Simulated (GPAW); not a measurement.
Computed N K edges (GPAW, LDA, excited-electron core hole (neutral cell), supercells with 6.3 to 7.3 Å between holes, Gaussian full width 0.9 eV up to 4 eV, rising linearly to 3.5 eV at 25 eV) of these absorbers are given in random order:
A. SrN2 (I4/mmm): 1 N at 1.23 Å, 1 Sr at 2.53 Å and 4 Sr at 2.76 Å (distorted octahedral, site symmetry 4mm)
B. Ti3AlN (Pm-3m): 6 Ti at 2.06 Å (octahedral, site symmetry m-3m)
C. Nb2N (P-3m1): 6 Nb at 2.18 Å (octahedral, site symmetry -3m)

Energy from 394.0 eV of photon energy (total-energy differences, less 7.8 eV, the free-atom term for the hole's spin); mean of 1 over the first 20 eV. In the free atom LDA prices this hole about 4 eV below PBE, which is itself good to a few eV.

| E (eV) | spectrum 1 | spectrum 2 | spectrum 3 |
| --- | --- | --- | --- |
| -2.0 | 0.00 | 0.00 | 0.00 |
| -1.5 | 0.00 | 0.00 | 0.00 |
| -1.0 | 0.00 | 0.01 | 0.00 |
| -0.5 | 0.01 | 0.21 | 0.00 |
| 0.0 | 0.22 | 0.88 | 0.01 |
| 0.5 | 1.59 | 1.05 | 0.23 |
| 1.0 | 2.77 | 0.79 | 1.15 |
| 1.5 | 1.57 | 0.87 | 2.34 |
| 2.0 | 0.38 | 1.97 | 2.88 |
| 2.5 | 0.07 | 2.72 | 2.40 |
| 3.0 | 0.10 | 2.30 | 1.72 |
| 3.5 | 0.25 | 1.75 | 1.54 |
| 4.0 | 0.50 | 1.25 | 1.58 |
| 4.5 | 0.66 | 1.23 | 1.73 |
| 5.0 | 0.90 | 1.30 | 1.76 |
| 5.5 | 1.37 | 1.12 | 1.57 |
| 6.0 | 1.86 | 1.03 | 1.31 |
| 6.5 | 2.06 | 1.11 | 0.94 |
| 7.0 | 1.73 | 1.17 | 0.62 |
| 7.5 | 1.04 | 1.16 | 0.51 |
| 8.0 | 0.54 | 1.06 | 0.61 |
| 8.5 | 0.36 | 0.79 | 0.74 |
| 9.0 | 0.34 | 0.52 | 0.73 |
| 9.5 | 0.41 | 0.41 | 0.68 |
| 10.0 | 0.54 | 0.41 | 0.72 |
| 10.5 | 0.72 | 0.47 | 0.86 |
| 11.0 | 0.94 | 0.59 | 0.99 |
| 11.5 | 1.16 | 0.80 | 1.02 |
| 12.0 | 1.27 | 1.04 | 0.94 |
| 12.5 | 1.25 | 1.22 | 0.83 |
| 13.0 | 1.19 | 1.26 | 0.75 |
| 13.5 | 1.23 | 1.15 | 0.73 |
| 14.0 | 1.41 | 0.96 | 0.75 |
| 14.5 | 1.58 | 0.76 | 0.76 |
| 15.0 | 1.58 | 0.61 | 0.74 |
| 15.5 | 1.42 | 0.53 | 0.69 |
| 16.0 | 1.19 | 0.52 | 0.65 |
| 16.5 | 1.02 | 0.56 | 0.63 |
| 17.0 | 0.92 | 0.66 | 0.62 |
| 17.5 | 0.88 | 0.77 | 0.61 |
| 18.0 | 0.84 | 0.85 | 0.57 |
| 18.5 | 0.81 | 0.86 | 0.52 |
| 19.0 | 0.79 | 0.80 | 0.47 |
| 19.5 | 0.79 | 0.71 | 0.45 |
| 20.0 | 0.77 | 0.60 | 0.45 |
| 20.5 | 0.73 | 0.51 | 0.49 |
| 21.0 | 0.66 | 0.45 | 0.53 |
| 21.5 | 0.59 | 0.41 | 0.57 |
| 22.0 | 0.55 | 0.39 | 0.62 |
| 22.5 | 0.54 | 0.40 | 0.65 |
| 23.0 | 0.57 | 0.44 | 0.68 |
| 23.5 | 0.61 | 0.49 | 0.69 |
| 24.0 | 0.67 | 0.54 | 0.70 |
| 24.5 | 0.73 | 0.58 | 0.71 |
| 25.0 | 0.79 | 0.61 | 0.71 |
| 25.5 | 0.82 | 0.63 | 0.72 |
| 26.0 | 0.84 | 0.64 | 0.73 |
| 26.5 | 0.83 | 0.65 | 0.75 |
| 27.0 | 0.81 | 0.66 | 0.76 |
| 27.5 | 0.76 | 0.67 | 0.78 |
| 28.0 | 0.72 | 0.68 | 0.79 |
| 28.5 | 0.67 | 0.69 | 0.80 |
| 29.0 | 0.64 | 0.70 | 0.79 |
| 29.5 | 0.61 | 0.72 | 0.77 |

Which spectrum belongs to which crystal?

Spectrum 1 is A (rising edge 394.3 eV, maxima 0.3 eV (2.78) and 5.8 eV (2.06) above its zero). Spectrum 2 is B (rising edge 393.9 eV, maxima 0.3 eV (1.09), 2.5 eV (2.72) and 4.9 eV (1.31) above its zero). Spectrum 3 is C (rising edge 394.8 eV, maxima 1.1 eV (2.88) and 3.9 eV (1.78) above its zero). After the best relative shift (up to 4 eV allowed) the most alike pair, Nb2N (P-3m1) and Ti3AlN (Pm-3m), differs by 32 % r.m.s., the least alike, Nb2N (P-3m1) and SrN2 (I4/mmm), by 65 %. Between 0 and 20 eV on the axis shown, these two part most near 2.2 eV, where Nb2N (P-3m1) is higher by 2.6. The rising edges span 0.9 eV, lowest for Ti3AlN (Pm-3m).

 Lifetime broadening is put in by hand, and intensities beyond about 20 eV depend on it. Meshes are coarse enough for small ripples in SrN2 (I4/mmm) and Nb2N (P-3m1). Some cells keep the holes under 6.5 Å apart, so shapes are probably not fully converged. The structures are entries of the Crystallography Open Database and the Materials Project (computed), used as given.

Measured cost of this study's runs, whether or not they are used above (GPAW, LDA, cutoff 500 eV), on shared hosts:

| run | formula | atoms | k-mesh | spectrum's k-mesh | empty bands | core hole | hardware | wall time |
| --- | --- | --- | --- | --- | --- | --- | --- | --- |
| SCF | Nb2N | 3 | 9×9×5 | – | – | – | 4 MPI ranks of Intel Xeon Platinum 8488C (Sapphire Rapids) | 14 s |
| SCF | Nb2N | 24 | 3×3×3 | – | – | – | 4 MPI ranks of Intel Xeon Platinum 8488C (Sapphire Rapids) | 2.5 min |
| core-level spectrum | Nb2N | 24 | 3×3×3 | 3×3×3 | 282 | XCH | 4 MPI ranks of Intel Xeon Platinum 8488C (Sapphire Rapids) | 6.8 min |
| SCF | Ti3AlN | 5 | 6×6×6 | – | – | – | 4 MPI ranks of Arm Neoverse V2 | 12 s |
| SCF | Ti3AlN | 20 | 4×4×4 | – | – | – | 4 MPI ranks of Arm Neoverse V2 | 3.2 min |
| core-level spectrum | Ti3AlN | 20 | 4×4×4 | 5×5×5 | 229 | XCH | 4 MPI ranks of Arm Neoverse V2 | 10 min |
| SCF | SrN2 | 3 | 9×9×9 | – | – | – | 4 MPI ranks of Intel Xeon Platinum 8488C (Sapphire Rapids) | 9.9 s |
| SCF | SrN2 | 15 | 3×3×3 | – | – | – | 4 MPI ranks of Intel Xeon Platinum 8488C (Sapphire Rapids) | 16 s |
| core-level spectrum | SrN2 | 15 | 3×3×3 | 4×4×4 | 138 | XCH | 4 MPI ranks of Intel Xeon Platinum 8488C (Sapphire Rapids) | 78 s |

[Hosts, paths, dates, database ids (printed as entryN), source tags and the programs' standing remarks are cut or masked in the printed files.]
